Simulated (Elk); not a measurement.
# Does BaFeO3 carry moments in Elk?

Aim: find out whether BaFeO3 carries moments when they start parallel, and what they gain.

Calculated with Elk 11.2.3 (patched build); PBE with U = 4.50 eV on Fe d; all-electron APW+lo, Dirac cores, scalar-relativistic bands.

The database entry behind the starting cell differs from later determinations by our own check (an axis about 1.3 % long against later determinations), so it need not match the best structure at ambient conditions.

### 1. Starting point

Symmetry: Pm-3m, No. 221, cubic system. Conventional cell: a = 4.020 Å, b = 4.020 Å, c = 4.020 Å, α = 90.00°, β = 90.00°, γ = 90.00°. Nearest to Ba lie 12 O at 2.84 Å. Fe has 6 O at 2.01 Å nearest. Nearest to O lie 2 Fe at 2.01 Å and 4 Ba at 2.84 Å. Farther neighbours and most contacts between anions are not listed.

### 2. Run 1 (ferro +)

Parallel moments need no larger cell; this start tests for a ferromagnetic state only. A Hubbard term is added for the open shell, at a value in common use.

Moments are seeded by fields in the spheres (the last three columns under atoms), set against the wanted direction and reduced each loop.

elk.in reads:

```
tasks
  0
  33
  73

xctype
  20

rgkmax
  7.0

nempty
  12

swidth
  0.001837

reducebf
  0.6

epsengy
  1e-05

maxscl
  100

lmaxi
  3

lmaxo
  10

lmaxapw
  10

spinpol
  .true.

sppath
  './'

avec
  7.59669902100 0.00000000000 0.00000000000
  0.00000000000 7.59669902100 0.00000000000
  0.00000000000 0.00000000000 7.59669902100

atoms
  3
  'Ba.in'
  1
  0.0000000000 0.0000000000 0.0000000000   0.000000 0.000000 0.000000
  'Fe.in'
  1
  0.5000000000 0.5000000000 0.5000000000   0.000000 0.000000 -0.400000
  'O.in'
  3
  0.5000000000 0.5000000000 0.0000000000   0.000000 0.000000 0.000000
  0.0000000000 0.5000000000 0.5000000000   0.000000 0.000000 0.000000
  0.5000000000 0.0000000000 0.5000000000   0.000000 0.000000 0.000000

ngridk
  6 6 6

dft+u
  1 1
  2 2 0.165372 0.000000

plot3d
  0 0 0
  1 0 0
  0 1 0
  0 0 1
  21 21 21
```

Started as:

```
$ OMP_NUM_THREADS=4 elk
```

Numbers of over 12 decimals in the logs are rounded to 6 here.

Log:

```text
┌─────────────────────────┐
│ Elk code version 11.2.3 │
└─────────────────────────┘

All units are atomic (Hartree, Bohr, etc.)

┌─────────────────────────────────────────────────┐
│ Ground-state run starting from atomic densities │
└─────────────────────────────────────────────────┘

Lattice vectors :
   7.596699021       0.000000000       0.000000000
   0.000000000       7.596699021       0.000000000
   0.000000000       0.000000000       7.596699021

Reciprocal lattice vectors :
  0.8270941484       0.000000000       0.000000000
   0.000000000      0.8270941484       0.000000000
   0.000000000       0.000000000      0.8270941484

Unit cell volume      :    438.4042548
Brillouin zone volume :   0.5658024774

Muffin-tin inner radius fraction :   0.1000000000E-01

Nuclei treated as point charges

Species : 1 (Ba)
 parameters loaded from : Ba.in
 name : barium
 nuclear charge    :   -56.00000000
 electronic charge :    56.00000000
 atomic mass :    250331.8071
 muffin-tin radius :    2.800000000
 number of radial points in muffin-tin :   1393
 inner part over the whole radius :   0.9950032293E-02
 number on inner part of muffin-tin    :    996
 approximate nuclear radius :   0.9171481901E-04
 number of mesh points to nuclear radius :    504
 atomic positions (lattice), magnetic fields (Cartesian) :
  1 :   0.00000000  0.00000000  0.00000000    0.00000000  0.00000000  0.00000000

Species : 2 (Fe)
 parameters loaded from : Fe.in
 name : iron
 nuclear charge    :   -26.00000000
 electronic charge :    26.00000000
 atomic mass :    101799.2075
 muffin-tin radius :    2.141914006
 number of radial points in muffin-tin :    993
 inner part over the whole radius :   0.9919286542E-02
 number on inner part of muffin-tin    :    698
 approximate nuclear radius :   0.7160107270E-04
 number of mesh points to nuclear radius :    334
 atomic positions (lattice), magnetic fields (Cartesian) :
  1 :   0.50000000  0.50000000  0.50000000    0.00000000  0.00000000 -0.40000000

Species : 3 (O)
 parameters loaded from : O.in
 name : oxygen
 nuclear charge    :   -8.000000000
 electronic charge :    8.000000000
 atomic mass :    29165.12205
 muffin-tin radius :    1.606435505
 number of radial points in muffin-tin :    593
 inner part over the whole radius :   0.9821042156E-02
 number on inner part of muffin-tin    :    406
 approximate nuclear radius :   0.5115538663E-04
 number of mesh points to nuclear radius :    174
 atomic positions (lattice), magnetic fields (Cartesian) :
  1 :   0.50000000  0.50000000  0.00000000    0.00000000  0.00000000  0.00000000
  2 :   0.00000000  0.50000000  0.50000000    0.00000000  0.00000000  0.00000000
  3 :   0.50000000  0.00000000  0.50000000    0.00000000  0.00000000  0.00000000

Total number of atoms per unit cell :    5
Total muffin-tin volume :    185.2095994
 ratio of muffin-tin to unit cell volume :   0.4224630518

Spin treatment :
 spin-polarised
 global magnetic field (Cartesian) :    0.000000000       0.000000000       0.000000000
 collinear magnetisation in z-direction

Number of Bravais lattice symmetries :   48
Number of crystal symmetries         :   48
Crystal has inversion symmetry
Real symmetric eigensolver will be used

k-point grid :      6     6     6
k-point offset :    0.000000000       0.000000000       0.000000000
k-point set is reduced with full crystal symmetry group
Total number of k-points :       20

Muffin-tin radius times maximum |G+k| :    7.000000000
 using average radius
Maximum |G+k| for APW functions       :    3.585617181
Maximum (1/2)|G+k|²                   :    6.428325284
Maximum |G| for potential and density :    12.00000000
Constant for pseudocharge density :    8
 order of it for each species :   15  15  15
 order of it for pair densities of each species (exact exchange by exxq0 0: 19) :   15  12   5
Radial integration step length :    1

G-vector grid sizes :     30    30    30
Number of G-vectors :    12893

Maximum angular momentum used for
 APW functions            :   10
 outer part of muffin-tin :   10
 inner part of muffin-tin :    3

Total nuclear charge    :   -106.0000000
Total core charge       :    52.00000000
Total valence charge    :    54.00000000
Total excess charge     :    0.000000000
Total electronic charge :    106.0000000

Effective Wigner radius, rₛ :   0.9957724243

Number of empty states         :     60
Total number of valence states :    176
Total number of core states    :     52

Third-order local-orbitals added for an l without core states : T
Total number of local-orbitals :     65

Exchange-correlation functional :     20     0     0
 Perdew-Burke-Ernzerhof, Phys. Rev. Lett. 77, 3865 (1996)
 gradient requirement :    1
 generalised gradient approximation (GGA)

DFT+U calculation
 fully localised limit (FLL)
 see Phys. Rev. B 52, R5467 (1995)
 species : 2 (Fe), l = 2, U =   0.16537200, J =   0.00000000

Smearing type :    3
 Fermi-Dirac
Smearing width :   0.1837000000E-02
Effective electronic temperature (K) :    580.0787206

Mixing type :    3
 Broyden mixing, J. Phys. A: Math. Gen. 17, L317 (1984)

Kohn-Sham potential initialised from atomic data

┌──────────────────────────────┐
│ Self-consistent loop started │
└──────────────────────────────┘

┌─────────────────┐
│ Loop number : 1 │
└─────────────────┘

Energies :
 Fermi                       :     0.141789
 sum of occupied eigenvalues :     -5867.5853291144
 electron kinetic            :      10197.300170663
 core electron kinetic       :      9748.5345310825
 Coulomb                     :     -19556.107228924
 Coulomb potential           :     -15703.214216856
 nuclear-nuclear             :     -1027.0915150280
 electron-nuclear            :     -21375.665862274
 Hartree                     :      2846.6501483782
 Madelung                    :     -11704.500120496
 xc potential                :     -361.48072880637
 xc effective B-field        :    -0.286947
 external B-field            :      0.000000
 exchange                    :     -274.71947412024
 correlation                 :     -5.049561
 DFT+U                       :     0.275387
 electron entropic           :    -0.21714894320319E-03
 total energy                :     -9638.3009242024
 (external B-field energy excluded from total)

Density of states at Fermi energy :    17.38648369
 (states/Hartree/unit cell)

Estimated indirect band gap :   0.7182937727E-02
 from k-point 16 to k-point 4
Estimated direct band gap   :   0.1194535432E-01
 at k-point 3

Charges :
 core                        :    52.00000000
 valence                     :    54.00000000
 interstitial                :    6.611792265
 muffin-tins (core leakage)
  species : 1 (Ba)
[...]
atom 2                    :   0.5167769507E-01
   atom 3                    :   0.5167769507E-01
 total in muffin-tins        :    3.776802099
 total moment                :    3.996970866

┌─────────────────┐
│ Loop number : 2 │
└─────────────────┘

Energies :
 Fermi                       :     0.123281
 sum of occupied eigenvalues :     -5867.7915444365
 electron kinetic            :      10194.530251180
 core electron kinetic       :      9746.6572161501
 Coulomb                     :     -19556.575938951
 Coulomb potential           :     -15703.059982387
 nuclear-nuclear             :     -1027.0915150280
 electron-nuclear            :     -21376.752391711
 Hartree                     :      2847.2679677888
 Madelung                    :     -11705.045947757
 xc potential                :     -358.97876849217
 xc effective B-field        :    -0.314437
 external B-field            :      0.000000
 exchange                    :     -274.77812735388
 correlation                 :     -5.047924
 DFT+U                       :     0.284630
 electron entropic           :    -0.18628499207856E-03
 total energy                :     -9641.5872959439
 (external B-field energy excluded from total)

Density of states at Fermi energy :    15.08229037
 (states/Hartree/unit cell)

Estimated indirect band gap :   0.7562529821E-02
 from k-point 16 to k-point 4
Estimated direct band gap   :   0.3039612201E-01
 at k-point 12

Charges :
 core                        :    52.00000000
 valence                     :    54.00000000
 interstitial                :    6.598783802
 muffin-tins (core leakage)
  species : 1 (Ba)
   atom 1                    :    53.61887031     (  0.5188780236E-05)
  species : 2 (Fe)
   atom 1                    :    22.87099843     ( -0.2192822919E-06)
  species : 3 (O)
   atom 1                    :    7.637115819     ( -0.1718988609E-06)
   atom 2                    :    7.637115819     ( -0.1718988609E-06)
   atom 3                    :    7.637115819     ( -0.1718988609E-06)
 total in muffin-tins        :    99.40121620
 total calculated charge     :    105.9999983
 total charge                :    106.0000000
 error                       :   0.1740856916E-05

Moments :
 interstitial                :   0.1838265103
 muffin-tins
  species : 1 (Ba)
   atom 1                    :   0.3910496910E-02
  species : 2 (Fe)
   atom 1                    :    3.783591365
  species : 3 (O)
   atom 1                    :   0.9557454109E-02
   atom 2                    :   0.9557454109E-02
   atom 3                    :   0.9557454109E-02
 total in muffin-tins        :    3.816174224
 total moment                :    4.000000734

RMS change in Kohn-Sham potential (target) :    2.030179415     (  0.1000000000E-05)
Absolute change in total energy (target)   :    3.286371741     (  0.1000000000E-04)

[... loops 3 to 22 left out ...]

┌──────────────────┐
│ Loop number : 23 │
└──────────────────┘

Energies :
 Fermi                       :     0.234918
 sum of occupied eigenvalues :     -5854.0228875410
 electron kinetic            :      10203.365409256
 core electron kinetic       :      9748.0228095660
 Coulomb                     :     -19561.731323789
 Coulomb potential           :     -15692.703329301
 nuclear-nuclear             :     -1027.0915150280
 electron-nuclear            :     -21397.067614001
 Hartree                     :      2862.4278052400
 Madelung                    :     -11715.379659138
 xc potential                :     -364.35763208675
 xc effective B-field        :    -0.327336
 external B-field            :      0.000000
 exchange                    :     -274.88686368805
 correlation                 :     -5.071758
 DFT+U                       :     0.370628
 electron entropic           :    -0.65746090642920E-03
 total energy                :     -9637.9545657447
 (external B-field energy excluded from total)

Density of states at Fermi energy :    57.10330064
 (states/Hartree/unit cell)

Estimated indirect band gap :   0.2643829112E-02
 from k-point 7 to k-point 6
Estimated direct band gap   :   0.8040141455E-02
 at k-point 10

Charges :
 core                        :    52.00000000
 valence                     :    54.00000000
 interstitial                :    6.835432996
 muffin-tins (core leakage)
  species : 1 (Ba)
   atom 1                    :    53.77075553     (  0.5085024696E-05)
  species : 2 (Fe)
   atom 1                    :    24.05363279     ( -0.2192837201E-06)
  species : 3 (O)
   atom 1                    :    7.113392896     ( -0.1693347280E-06)
   atom 2                    :    7.113392896     ( -0.1693347280E-06)
   atom 3                    :    7.113392896     ( -0.1693347280E-06)
 total in muffin-tins        :    99.16456700
 total calculated charge     :    105.9999963
 total charge                :    106.0000000
 error                       :   0.3658026685E-05

Moments :
 interstitial                :   0.1144751916
 muffin-tins
  species : 1 (Ba)
   atom 1                    :   0.7339221914E-02
  species : 2 (Fe)
   atom 1                    :    3.903484113
  species : 3 (O)
   atom 1                    :   0.5402797684E-01
   atom 2                    :   0.5402797684E-01
   atom 3                    :   0.5402797684E-01
 total in muffin-tins        :    4.072907266
 total moment                :    4.187382457

RMS change in Kohn-Sham potential (target) :   0.3101774415E-06 (  0.1000000000E-05)
Absolute change in total energy (target)   :   0.1936348781E-05 (  0.1000000000E-04)

Convergence targets achieved

┌──────────────────┐
│ Loop number : 24 │
└──────────────────┘

Energies :
 Fermi                       :     0.234918
 sum of occupied eigenvalues :     -5854.0228895236
 electron kinetic            :      10203.365413406
 core electron kinetic       :      9748.0228046915
 Coulomb                     :     -19561.731338191
 Coulomb potential           :     -15692.703308807
 nuclear-nuclear             :     -1027.0915150280
 electron-nuclear            :     -21397.067663307
 Hartree                     :      2862.4278401436
 Madelung                    :     -11715.379683788
 xc potential                :     -364.35765860923
 xc effective B-field        :    -0.327336
 external B-field            :      0.000000
 exchange                    :     -274.88686524082
 correlation                 :     -5.071758
 DFT+U                       :     0.370628
 electron entropic           :    -0.65746899426419E-03
 total energy                :     -9637.9545772527
 (external B-field energy excluded from total)

Density of states at Fermi energy :    57.10400278
 (states/Hartree/unit cell)

Estimated indirect band gap :   0.2643838561E-02
 from k-point 7 to k-point 6
Estimated direct band gap   :   0.8040596197E-02
 at k-point 10

Charges :
 core                        :    52.00000000
 valence                     :    54.00000000
 interstitial                :    6.835432988
 muffin-tins (core leakage)
  species : 1 (Ba)
   atom 1                    :    53.77075543     (  0.5085022735E-05)
  species : 2 (Fe)
   atom 1                    :    24.05363504     ( -0.2192836188E-06)
  species : 3 (O)
   atom 1                    :    7.113392181     ( -0.1693346405E-06)
   atom 2                    :    7.113392181     ( -0.1693346405E-06)
   atom 3                    :    7.113392181     ( -0.1693346405E-06)
 total in muffin-tins        :    99.16456701
 total calculated charge     :    105.9999963
 total charge                :    106.0000000
 error                       :   0.3658043823E-05

Moments :
 interstitial                :   0.1144737615
 muffin-tins
  species : 1 (Ba)
   atom 1                    :   0.7338884366E-02
  species : 2 (Fe)
   atom 1                    :    3.903486829
  species : 3 (O)
   atom 1                    :   0.5403053685E-01
   atom 2                    :   0.5403053685E-01
   atom 3                    :   0.5403053685E-01
 total in muffin-tins        :    4.072917324
 total moment                :    4.187391085

┌──────────────────────────────┐
│ Self-consistent loop stopped │
└──────────────────────────────┘

Wrote STATE.OUT
```

Run time: 8.2 min. Hardware: 4 threads of Arm Neoverse V1, shared host; peak memory 0.75 GiB.

Spin moment in the muffin-tin sphere by atom:

```csv
atom,spin moment in the muffin-tin sphere (μB)
Ba1,0.01
Fe2,3.90
O3,0.05
O4,0.05
O5,0.05
```

Numbers from this step:

```yaml
density_of_states_at_the_fermi_level: 2.099 states/eV/cell
moment_between_the_spheres: 0.1145 μB
magnetization: 4.187 μB
final_state: ferromagnetic
```

After 24 cycles the largest moment stands at 3.90 μB.

(Part 1 of 2 ends here.)

[Logs and program files are shortened in this print: banners, set-up blocks, solver, clock and traceback lines can be left out without a mark of their own.]

[Logs are printed without paths, hosts, clocks, repeated set-up lines and the standing remarks that a program may print on its own settings, such as how far it seeks lower states.]

[Hosts, paths, dates, database ids (printed as entryN), source tags and the programs' standing remarks are cut or masked in the printed files.]

[Where a cell is said to come from a database of computed structures, the database is the Materials Project.]
